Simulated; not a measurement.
# Cost against accuracy in the optics of ZnCl2 (model structure)

Settings are changed, step by step, from a base run on ZnCl2 (model structure). The cell was made here by substitution or stacking, whether or not such a phase is known.

Calculated with an electronic-structure code; DFT, PBE, plane-wave PAW, default files, scalar-relativistic, independent-particle optical response without local fields.

This is a report of a sequence of runs, with most program output left out.

## (1) Starting point

The cell holds 3 atoms: 1 Zn and 2 Cl. Its edges and angles: a = 3.638 Å, b = 3.638 Å, c = 29.221 Å, α = 90.0°, β = 90.0°, γ = 60.2°. All Cd replaced by Zn in a single layer of CdCl2. Vacuum lies along c. The height across the vacuum is the one that the program set for its solve, not the one typed.

## (2) Relaxation

The structure was built or cut out here, so it is relaxed before any spectrum is computed.

This step: DFT, PBE, plane-wave PAW, default files, scalar-relativistic, relaxation.

Contents of input.yaml:

```yaml
crystal:
  lattice:
    - [3.63839515, 0.0, 0.0]
    - [1.80702624, 3.15763662, 0.0]
    - [0.0, 0.0, 18.87396684]
  atoms:
    - { symbol: Zn, position: [0.66717091, 0.66549302, 0.5] }
    - { symbol: Cl, position: [0.0, 0.0, 0.57180388] }
    - { symbol: Cl, position: [0.33434183, 0.33098603, 0.42819612] }
  periodic: [true, true, false]
kpoints:
  mp_grid: { grid: [8, 8, 1] }
scf:
  occupations: { method: fermi_dirac, width: 0.05 }
hamiltonian:
  xc: pbe
  pseudopotentials: { kind: paw }
output:
  forces: true
  stress: true
relax:
  f_tol: 0.02
  max_steps: 50
  cell: {}
```

Started as:

```sh
$ dft run input.yaml --threads 4 --pin off --max-ram 8192MiB --backend cpu --events-out ev --progress --plain --runs-dir out
```

It took 9.5 s on 4 threads of Intel Xeon 6975P-C (Granite Rapids), shared host; peak memory 0.73 GiB.

With the open boundary the program solves in a cell lengthened to 29.2 Å along the normal; volumes below are of that cell.

Relaxation path:

| step | energy less that of the first step (eV) | largest force component (eV/Å) | volume (Å³) |
| --- | --- | --- | --- |
| 1 | 0.0000 | 0.0234 | 335.71 |
| 2 | -0.0040 | 0.0382 | 331.74 |
| 3 | 0.0039 | 0.2670 | 326.52 |
| 4 | -0.0054 | 0.0032 | 329.19 |
| 5 | -0.0056 | 0.0016 | 328.16 |
| 6* | -0.0052 | 0.0016 | 328.16 |

Relaxation steps marked * repeat the geometry before them on a plane-wave basis chosen anew for their cell, so energy and pressure can jump there. Relaxation step 3 was tried and not accepted.

Forces are held to the 2 operations that the run works with; a distortion that breaks them can't arise in this run.

| cell as run | before | after | change |
| --- | --- | --- | --- |
| a (Å) | 3.638 | 3.601 | -1.0 % |
| b (Å) | 3.638 | 3.599 | -1.1 % |
| γ (°) | 60.22 | 60.05 | -0.3 % |

The atoms that moved most (Å, along periodic axes as changes of fractional coordinates times the final cell, across vacuum about the mean position):

| atom | dx | dy | dz | length |
| --- | --- | --- | --- | --- |
| Cl2 | -0.002 | -0.004 | 0.013 | 0.013 |
| Cl3 | 0.002 | 0.004 | -0.013 | 0.013 |

Final coordinates:

```xyz
3
Lattice="3.6012 0.0047 0.0000 1.7926 3.1208 0.0000 0.0000 0.0000 29.2209" Properties=species:S:1:pos:R:3
Zn    3.5955    2.0800    9.4370
Cl   -0.0021   -0.0036   10.8048
Cl    1.7995    1.0381    8.0691
```

The relaxation ends with a largest force component of 0.0016 eV/Å.

## (3) Spectrum

With the density converged, the vertical transitions are summed over the zone.

This step: DFT, PBE, plane-wave PAW, default files, scalar-relativistic, independent-particle optical response without local fields.

Contents of input.yaml:

```yaml
crystal:
  lattice:
    - [3.6011712453, 0.0046541431, 0.0]
    - [1.7925779798, 3.1208324033, 0.0]
    - [0.0, 0.0, 17.74]
  atoms:
    - { symbol: Zn, position: [0.6671709133, 0.6654930167, 0.5] }
    - { symbol: Cl, position: [-7.529e-06, -0.0011633235, 0.577104695] }
    - { symbol: Cl, position: [0.3343493557, 0.3321493568, 0.422895305] }
kpoints:
  mp_grid: { grid: [9, 9, 1] }
scf:
  occupations: { method: fixed }
hamiltonian:
  xc: pbe
  pseudopotentials: { kind: paw }
output:
  optics:
    e_range: [0, 15]
    de: 0.05
    sigma: 0.1
    nscf_kmesh: { grid: [16, 16, 1] }
    bands: { spectra_wanted_up_to: 15 }
```

It took 22 s on 4 threads; peak memory 1.9 GiB; 85 s of CPU time.

Read-outs, printed or worked out from the files:

* static polarisability along x: 1.439 Å
* onset (0.5 % absorbance, or the direct gap if higher): 4.775 eV
* strongest absorbance peak: 7.564 eV
* peak absorbance: 20.27 %
* least direct gap on the mesh: 4.477 eV
* bands summed: 46
* spectra valid up to: 19.91 eV
* program's estimate of the k-sum error in Im epsilon: 0.07 %
* electrons in the f-sum: 13.62

The absorbance of the free sheet, E ∥ x or y has structure finer than the step of the table below, so its rows give means over 0.5 eV, whole bins alone (the curve runs from 0 to 15 eV). Peaks (eV: height): 6.30: 17.3, 7.55: 20.2, 9.25: 14.8, 10.25: 16.4, 11.25: 15.1, 12.70: 10.5.

Absorbance of the free sheet, E ∥ x or y against photon energy; means over each step:

| photon energy (eV) | absorbance of the free sheet, E ∥ x or y (%) |
| --- | --- |
| 4.0 | 0 |
| 4.5 | 0.102 |
| 5.0 | 2.32 |
| 5.5 | 3.56 |
| 6.0 | 5.24 |
| 6.5 | 12.3 |
| 7.0 | 8.54 |
| 7.5 | 16.3 |
| 8.0 | 11.4 |
| 8.5 | 6.80 |
| 9.0 | 9.60 |
| 9.5 | 10.9 |
| 10.0 | 12.7 |
| 10.5 | 13.2 |
| 11.0 | 11.1 |
| 11.5 | 12.0 |
| 12.0 | 7.90 |
| 12.5 | 9.33 |
| 13.0 | 7.69 |
| 13.5 | 8.15 |
| 14.0 | 5.45 |
| 14.5 | 6.37 |

## (4) Biaxial strain, x +6.0 %, y +6.0 %

How does the response follow a deformation of the cell?

Edit input.yaml of step 3 so:

```diff
@@ -2,4 +2,4 @@
   lattice:
-    - [3.6011712453, 0.0046541431, 0.0]
-    - [1.7925779798, 3.1208324033, 0.0]
+    - [3.81724152, 0.0049333917, 0.0]
+    - [1.9001326586, 3.3080823475, 0.0]
     - [0.0, 0.0, 17.74]
@@ -10,3 +10,3 @@
 kpoints:
-  mp_grid: { grid: [9, 9, 1] }
+  mp_grid: { grid: [8, 8, 1] }
 scf:
@@ -21,3 +21,3 @@
     sigma: 0.1
-    nscf_kmesh: { grid: [16, 16, 1] }
+    nscf_kmesh: { grid: [14, 14, 1] }
     bands: { spectra_wanted_up_to: 15 }
```

Elapsed: 20 s, on 4 threads; peak memory 1.7 GiB.

Read-outs, printed or worked out from the files:

| Property | Result |
| --- | --- |
| static polarisability along x | 1.436 Å |
| onset (0.5 % absorbance, or the direct gap if higher) | 4.021 eV |
| strongest absorbance peak | 9.765 eV |
| peak absorbance | 16.16 % |
| least direct gap on the mesh | 3.893 eV |
| bands summed | 48 |
| spectra valid up to | 19.60 eV |
| program's estimate of the k-sum error in Im epsilon | 0.1 % |
| electrons in the f-sum | 13.48 |

The atoms keep their fractional positions in the strained cell; they aren't relaxed.

The absorbance of the free sheet has structure finer than the step of the table below, so its rows give means over 0.25 eV, whole bins alone (the curve runs from 0 to 15 eV). Peaks (eV: height): base run 6.300: 17.3, 7.550: 20.2, 9.250: 14.8, 10.250: 16.4, 11.250: 15.1, 12.700: 10.5; biaxial strain, x +6.0 %, y +6.0 % 5.700: 13.8, 6.850: 10.6, 7.450: 15.4, 9.100: 11.0, 9.750: 16.1, 10.900: 14.0, 12.400: 10.1.

The runs together. Table of absorbance of the free sheet by photon energy; means over each step:

| photon energy (eV) | base run (%) | biaxial strain, x +6.0 %, y +6.0 % (%) |
| --- | --- | --- |
| 3.50 | 0 | 0 |
| 3.75 | 0 | 0.0177 |
| 4.00 | 0 | 0.539 |
| 4.25 | 6.3e-4 | 2.70 |
| 4.50 | 0.0724 | 3.46 |
| 4.75 | 0.559 | 3.65 |
| 5.00 | 2.64 | 3.24 |
| 5.25 | 3.20 | 4.50 |
| 5.50 | 3.55 | 8.22 |
| 5.75 | 3.66 | 11.8 |
| 6.00 | 3.72 | 7.44 |
| 6.25 | 13.2 | 6.06 |
| 6.50 | 11.5 | 7.39 |
| 6.75 | 9.23 | 9.79 |
| 7.00 | 8.26 | 7.03 |
| 7.25 | 10.4 | 9.82 |
| 7.50 | 17.8 | 13.4 |
| 7.75 | 16.7 | 8.31 |
| 8.00 | 11.5 | 6.58 |
| 8.25 | 6.46 | 5.49 |
| 8.50 | 6.79 | 6.05 |
| 8.75 | 7.57 | 7.75 |
| 9.00 | 8.79 | 9.97 |
| 9.25 | 13.4 | 10.2 |
| 9.50 | 9.94 | 9.11 |
| 9.75 | 10.2 | 14.1 |
| 10.00 | 12.4 | 8.43 |
| 10.25 | 15.6 | 7.68 |
| 10.50 | 12.8 | 8.04 |
| 10.75 | 11.0 | 10.6 |
| 11.00 | 10.2 | 11.8 |
| 11.25 | 14.0 | 11.0 |
| 11.50 | 11.9 | 9.11 |
| 11.75 | 9.83 | 7.30 |
| 12.00 | 7.79 | 6.82 |
| 12.25 | 7.44 | 8.26 |
| 12.50 | 9.45 | 8.16 |
| 12.75 | 9.60 | 5.51 |
| 13.00 | 7.17 | 7.19 |
| 13.25 | 7.81 | 7.13 |
| 13.50 | 8.48 | 5.61 |
| 13.75 | 6.80 | 4.40 |
| 14.00 | 5.26 | 5.75 |
| 14.25 | 5.49 | 7.04 |
| 14.50 | 6.19 | 5.02 |
| 14.75 | 7.35 | 4.91 |

The static polarisability stays at 1.44 Å, the least direct gap goes from 4.48 to 3.89 eV, the onset goes from 4.78 to 4.02 eV and the strongest peak, at 7.56 eV before, now lies at 9.77 eV (another peak of like height takes the lead), at about the same cost.

## (5) Sum at the mesh points, 15×15×1

How good is the plain sum over mesh points?

Edit input.yaml of step 4 so:

```diff
@@ -2,4 +2,4 @@
   lattice:
-    - [3.81724152, 0.0049333917, 0.0]
-    - [1.9001326586, 3.3080823475, 0.0]
+    - [3.6011712453, 0.0046541431, 0.0]
+    - [1.7925779798, 3.1208324033, 0.0]
     - [0.0, 0.0, 17.74]
@@ -10,3 +10,3 @@
 kpoints:
-  mp_grid: { grid: [8, 8, 1] }
+  mp_grid: { grid: [9, 9, 1] }
 scf:
@@ -21,3 +21,4 @@
     sigma: 0.1
-    nscf_kmesh: { grid: [14, 14, 1] }
+    nscf_kmesh: { grid: [15, 15, 1] }
+    kdotp_interpolation: "off"
     bands: { spectra_wanted_up_to: 15 }
```

Wall time 12 s (4 threads); peak memory 1.3 GiB.

Read-outs, printed or worked out from the files:

- static polarisability along x: 1.439 Å
- least direct gap on the mesh: 4.477 eV
- bands summed: 46
- spectra valid up to: 20.07 eV
- electrons in the f-sum: 13.62

The sum runs over mesh points 0.13 Å⁻¹ apart with no interpolation, so peaks are partly noise of the mesh and static values carry its error.

The absorbance of the free sheet has structure finer than the step of the table below, so its rows give means over 0.5 eV, whole bins alone (the curve runs from 0 to 15 eV). Peaks (eV: height): base run 6.30: 17.3, 7.55: 20.2, 9.25: 14.8, 10.25: 16.4, 11.25: 15.1, 12.70: 10.5; sum at the mesh points, 15×15×1 6.30: 15.5, 7.10: 10.1, 7.70: 20.5, 9.30: 15.3, 10.25: 16.0, 11.20: 14.6, 12.70: 10.2.

The runs together. Absorbance of the free sheet against photon energy; means over each step:

| photon energy (eV) | base run (%) | sum at the mesh points, 15×15×1 (%) |
| --- | --- | --- |
| 4.0 | 0 | 0 |
| 4.5 | 0.102 | 0.116 |
| 5.0 | 2.32 | 2.56 |
| 5.5 | 3.56 | 3.63 |
| 6.0 | 5.24 | 5.02 |
| 6.5 | 12.3 | 12.0 |
| 7.0 | 8.54 | 8.77 |
| 7.5 | 16.3 | 16.5 |
| 8.0 | 11.4 | 10.5 |
| 8.5 | 6.80 | 7.16 |
| 9.0 | 9.60 | 9.54 |
| 9.5 | 10.9 | 10.9 |
| 10.0 | 12.7 | 12.8 |
| 10.5 | 13.2 | 13.2 |
| 11.0 | 11.1 | 11.2 |
| 11.5 | 12.0 | 12.1 |
| 12.0 | 7.90 | 7.77 |
| 12.5 | 9.33 | 9.26 |
| 13.0 | 7.69 | 7.62 |
| 13.5 | 8.15 | 8.18 |
| 14.0 | 5.45 | 5.49 |
| 14.5 | 6.37 | 6.35 |

The static polarisability stays at 1.44 Å and the least direct gap stays at 4.48 eV, in 52 % of the base run's time.

## (6) Another setting tried

In this try the input is made faulty on purpose, to show what that does.

Edit input.yaml of step 5 so:

```diff
@@ -13,2 +13,3 @@
   occupations: { method: fixed }
+  max_iter: 60
 hamiltonian:
@@ -21,4 +22,4 @@
     sigma: 0.1
-    nscf_kmesh: { grid: [15, 15, 1] }
+    nscf_kmesh: { grid: [1, 1, 1] }
+    bands: { spectra_wanted_up_to: 15 }
     kdotp_interpolation: "off"
-    bands: { spectra_wanted_up_to: 15 }
```

It took 1.9 s on 4 threads; peak memory 0.55 GiB.

The run finished. A setting was moved off its sound value on purpose, so it serves as a test and not as the result.

The fault put into the input: one k-point with the interpolation off (output.optics.kdotp_interpolation = "off" and output.optics.nscf_kmesh.grid = [1, 1, 1]).

The cure is to go back to the base run's input.

The static polarisability goes from 1.44 to 3.81 Å and the least direct gap stays at 4.48 eV, in 8.5 % of the base run's time.

The absorbance of the free sheet has structure finer than the step of the table below, so its rows give means over 0.5 eV, whole bins alone (the curve runs from 0 to 15 eV). Peaks (eV: height): sound run 6.30: 17.3, 7.55: 20.2, 9.25: 14.8, 10.25: 16.4, 11.25: 15.1, 12.70: 10.5; this run 4.90: 49.4, 6.55: 49.8, 7.65: 7.12, 9.20: 49.2, 11.50: 9.09, 12.60: 49.4, 13.70: 6.59.

The runs together. Absorbance of the free sheet against photon energy; means over each step:

| photon energy (eV) | sound run (%) | this run (%) |
| --- | --- | --- |
| 4.0 | 0 | 0 |
| 4.5 | 0.102 | 1.62 |
| 5.0 | 2.32 | 23.3 |
| 5.5 | 3.56 | 0.00135 |
| 6.0 | 5.24 | 0.00187 |
| 6.5 | 12.3 | 24.6 |
| 7.0 | 8.54 | 0.179 |
| 7.5 | 16.3 | 2.30 |
| 8.0 | 11.4 | 2.04 |
| 8.5 | 6.80 | 0.00141 |
| 9.0 | 9.60 | 17.8 |
| 9.5 | 10.9 | 7.58 |
| 10.0 | 12.7 | 0.0281 |
| 10.5 | 13.2 | 0 |
| 11.0 | 11.1 | 2.43 |
| 11.5 | 12.0 | 3.40 |
| 12.0 | 7.90 | 1.17 |
| 12.5 | 9.33 | 25.0 |
| 13.0 | 7.69 | 9.04 |
| 13.5 | 8.15 | 1.61 |
| 14.0 | 5.45 | 1.60 |
| 14.5 | 6.37 | 0.305 |

## (7) Open boundary along the normal

A sheet's results per area should not hang on the cell's height; this step tests that.

Edit input.yaml of step 6 so:

```diff
@@ -9,2 +9,3 @@
     - { symbol: Cl, position: [0.3343493557, 0.3321493568, 0.422895305] }
+  periodic: [true, true, false]
 kpoints:
@@ -13,3 +14,2 @@
   occupations: { method: fixed }
-  max_iter: 60
 hamiltonian:
@@ -22,4 +22,3 @@
     sigma: 0.1
-    nscf_kmesh: { grid: [1, 1, 1] }
+    nscf_kmesh: { grid: [16, 16, 1] }
     bands: { spectra_wanted_up_to: 15 }
-    kdotp_interpolation: "off"
```

Wall time 41 s (4 threads); peak memory 2.9 GiB; 2.7 min of CPU time.

Read-outs, printed or worked out from the files:

| Property | Result |
| --- | --- |
| onset (0.5 % absorbance, or the direct gap if higher) | 4.775 eV |
| strongest absorbance peak | 7.564 eV |
| peak absorbance | 20.31 % |
| bands summed | 57 |
| spectra valid up to | 20.50 eV |
| program's estimate of the k-sum error in Im epsilon | 0.07 % |
| electrons in the f-sum | 13.67 |

The absorbance of the free sheet has structure finer than the step of the table below, so its rows give means over 0.5 eV, whole bins alone (the curve runs from 0 to 15 eV). Peaks (eV: height): base run 6.30: 17.3, 7.55: 20.2, 9.25: 14.8, 10.25: 16.4, 11.25: 15.1, 12.70: 10.5; open boundary along the normal 6.30: 17.3, 7.55: 20.2, 9.25: 14.5, 10.25: 16.5, 11.25: 16.1, 12.65: 10.2.

The runs together. The absorbance of the free sheet by photon energy; means over each step:

| photon energy (eV) | base run (%) | open boundary along the normal (%) |
| --- | --- | --- |
| 4.0 | 0 | 0 |
| 4.5 | 0.102 | 0.102 |
| 5.0 | 2.32 | 2.32 |
| 5.5 | 3.56 | 3.56 |
| 6.0 | 5.24 | 5.24 |
| 6.5 | 12.3 | 12.3 |
| 7.0 | 8.54 | 8.54 |
| 7.5 | 16.3 | 16.3 |
| 8.0 | 11.4 | 11.4 |
| 8.5 | 6.80 | 6.60 |
| 9.0 | 9.60 | 10.0 |
| 9.5 | 10.9 | 10.7 |
| 10.0 | 12.7 | 12.7 |
| 10.5 | 13.2 | 13.1 |
| 11.0 | 11.1 | 11.2 |
| 11.5 | 12.0 | 11.5 |
| 12.0 | 7.90 | 8.99 |
| 12.5 | 9.33 | 8.93 |
| 13.0 | 7.69 | 7.64 |
| 13.5 | 8.15 | 7.36 |
| 14.0 | 5.45 | 6.39 |
| 14.5 | 6.37 | 6.22 |

The static polarisability stays at 1.44 Å, the least direct gap stays at 4.48 eV, the onset stays at 4.78 eV and the strongest peak stays at 7.56 eV, at 1.8 times the base run's time.

## (8) Coarser mesh, 6×6×1

The spectrum is a sum over the zone, so the mesh is the first thing to converge.

Edit input.yaml of step 7 so:

```diff
@@ -9,3 +9,2 @@
     - { symbol: Cl, position: [0.3343493557, 0.3321493568, 0.422895305] }
-  periodic: [true, true, false]
 kpoints:
@@ -22,3 +21,3 @@
     sigma: 0.1
-    nscf_kmesh: { grid: [16, 16, 1] }
+    nscf_kmesh: { grid: [6, 6, 1] }
     bands: { spectra_wanted_up_to: 15 }
```

Run time: 6.2 s. Hardware: 4 threads; peak memory 0.85 GiB.

Read-outs, printed or worked out from the files:

| Property | Result |
| --- | --- |
| peak absorbance | 20.27 % |
| bands summed | 46 |
| spectra valid up to | 19.91 eV |
| program's estimate of the k-sum error in Im epsilon | 0.15 % |
| electrons in the f-sum | 13.62 |

The absorbance of the free sheet has structure finer than the step of the table below, so its rows give means over 0.5 eV, whole bins alone (the curve runs from 0 to 15 eV). Peaks (eV: height): base run 6.30: 17.3, 7.55: 20.2, 9.25: 14.8, 10.25: 16.4, 11.25: 15.1, 12.70: 10.5; coarser mesh, 6×6×1 6.30: 17.2, 7.55: 20.2, 9.25: 14.8, 10.25: 16.4, 11.25: 15.1, 12.70: 10.6.

The runs together. Table of absorbance of the free sheet by photon energy; means over each step:

| photon energy (eV) | base run (%) | coarser mesh, 6×6×1 (%) |
| --- | --- | --- |
| 4.0 | 0 | 0 |
| 4.5 | 0.102 | 0.102 |
| 5.0 | 2.32 | 2.32 |
| 5.5 | 3.56 | 3.56 |
| 6.0 | 5.24 | 5.24 |
| 6.5 | 12.3 | 12.3 |
| 7.0 | 8.54 | 8.54 |
| 7.5 | 16.3 | 16.3 |
| 8.0 | 11.4 | 11.4 |
| 8.5 | 6.80 | 6.80 |
| 9.0 | 9.60 | 9.60 |
| 9.5 | 10.9 | 10.9 |
| 10.0 | 12.7 | 12.7 |
| 10.5 | 13.2 | 13.2 |
| 11.0 | 11.1 | 11.1 |
| 11.5 | 12.0 | 12.0 |
| 12.0 | 7.90 | 7.90 |
| 12.5 | 9.33 | 9.34 |
| 13.0 | 7.69 | 7.69 |
| 13.5 | 8.15 | 8.15 |
| 14.0 | 5.45 | 5.45 |
| 14.5 | 6.37 | 6.37 |

The static polarisability stays at 1.44 Å, the least direct gap stays at 4.48 eV, the onset stays at 4.78 eV and the strongest peak stays at 7.56 eV, in 28 % of the base run's time.

## (9) Cost and result

Missteps, static runs and runs along another axis are left out of this table.

Times are for 4 threads of Intel Xeon 6975P-C (Granite Rapids), shared host. Results by setting:

| no. | run | least direct gap on the mesh (eV) | static polarisability along x (Å) | time | memory (GiB) |
| --- | --- | --- | --- | --- | --- |
| 1 | spectrum | 4.477 | 1.439 | 22 s | 1.9 |
| 2 | biaxial strain, x +6.0 %, y +6.0 % | 3.893 | 1.436 | 20 s | 1.7 |
| 3 | sum at the mesh points, 15×15×1 (k not converged) | 4.477 | 1.439 | 12 s | 1.3 |
| 4 | open boundary along the normal | 4.477 | 1.439 | 41 s | 2.9 |
| 5 | coarser mesh, 6×6×1 | 4.477 | 1.439 | 6.2 s | 0.85 |

## (10) What came out

| Item | Value |
| --- | --- |
| static polarisability along x | 1.44 Å |
| onset (0.5 % absorbance, or the direct gap if higher) | 4.78 eV |
| strongest absorbance peak | 7.56 eV |
| peak absorbance | 20.3 % |

The static polarisability changes by under 1 % in “biaxial strain, x +6.0 %, y +6.0 %”, “coarser mesh, 6×6×1”, “open boundary along the normal” and “sum at the mesh points, 15×15×1”. In the base run the highest peak of the absorbance is 20.3 % of normally incident light, at 7.56 eV (E ∥ x, up to 15 eV). Across the runs of step 9 the least direct gap on the mesh runs from 3.89 eV (biaxial strain, x +6.0 %, y +6.0 %) to 4.48 eV (open boundary along the normal), while the wall time spans a factor of 6.6. Excitons and phonon-assisted transitions are missing, and so are local fields; PBE gaps are as a rule too small, which pulls the onset down and the polarisability up. In the base run ε includes the program's bounded estimate of what the bands above those summed add. In the base run the cell is 17.7 Å high, and the in-plane polarisability is (ε − 1) times that height over 4π; a run in another cell uses its own height.

[Logs are printed without paths, hosts, clocks, repeated set-up lines and the standing remarks that a program may print on its own settings, such as how far it seeks lower states.]

[Hosts, paths, dates, database ids (printed as entryN), source tags and the programs' standing remarks are cut or masked in the printed files.]
